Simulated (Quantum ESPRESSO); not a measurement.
# GaP: pressure against volume, fitted and tested on a withheld row

System: GaP, 1 Ga and 1 P in the cell, space group F-43m. From the study “GaP (F-43m): phonon frequency against volume, with a fit”.

Method: DFT LDA, scalar-relativistic, plane waves, PseudoDojo norm-conserving pseudopotentials (Quantum ESPRESSO 7.5). Settings shared by all rows: cutoff 88 Ry, 8×8×8 k-mesh, fixed occupations, SCF threshold 1.00e-12 Ry.

Each row is one run; the cell is scaled evenly and the fractional positions agree within 0.0002.

The table, with one value held back (times on 4 MPI ranks of Arm Neoverse N1, shared host):

```
volume (Å³/atom)  pressure (GPa)  time
          18.372            6.39  16 s
          18.958               ?  17 s
          19.545            0.00  21 s
          20.131           -2.49  17 s
          20.717           -4.61  19 s
```

Fit the rows given and predict the pressure at volume = 18.958 Å³/atom.

**Law.** The bulk modulus is B = −dP/d ln V, and it changes with volume, so the pressure is fitted as a parabola in u = ln(V/19.545). In symbols, P = c0 + c1 u + c2 u², with pressure in GPa.

**Fit.** Least squares on 4 rows gives c0 = 0.0079549, c1 = -90.7978 and c2 = 198.708.

```
volume (Å³/atom)          u  computed     fit  computed − fit
          18.372  -0.061892      6.39   6.389           0.001
          19.545          0      0.00   0.008          -0.008
          20.131   0.029541     -2.49  -2.501           0.011
          20.717   0.058235     -4.61  -4.606          -0.004
```

At V = 19.545, where u = 0, the slope gives B = −dP/d ln V = 90.8 GPa. The fit crosses zero pressure at u = 8.8e-5, V = 19.55 Å³/atom.

**Prediction.** At volume = 18.958 Å³/atom, u = -0.030493, so the law predicts 2.961 GPa. The computed value is 2.94 GPa, 0.021 below the prediction (0.7 % of it). The row lies between fitted rows, so this is an interpolation.

[Host names and launcher messages were left out of these logs when they were recorded.]

[Logs are printed without paths, hosts, clocks, repeated set-up lines and the standing remarks that a program may print on its own settings, such as how far it seeks lower states.]

[Hosts, paths, dates, database ids (printed as entryN), source tags and the programs' standing remarks are cut or masked in the printed files.]
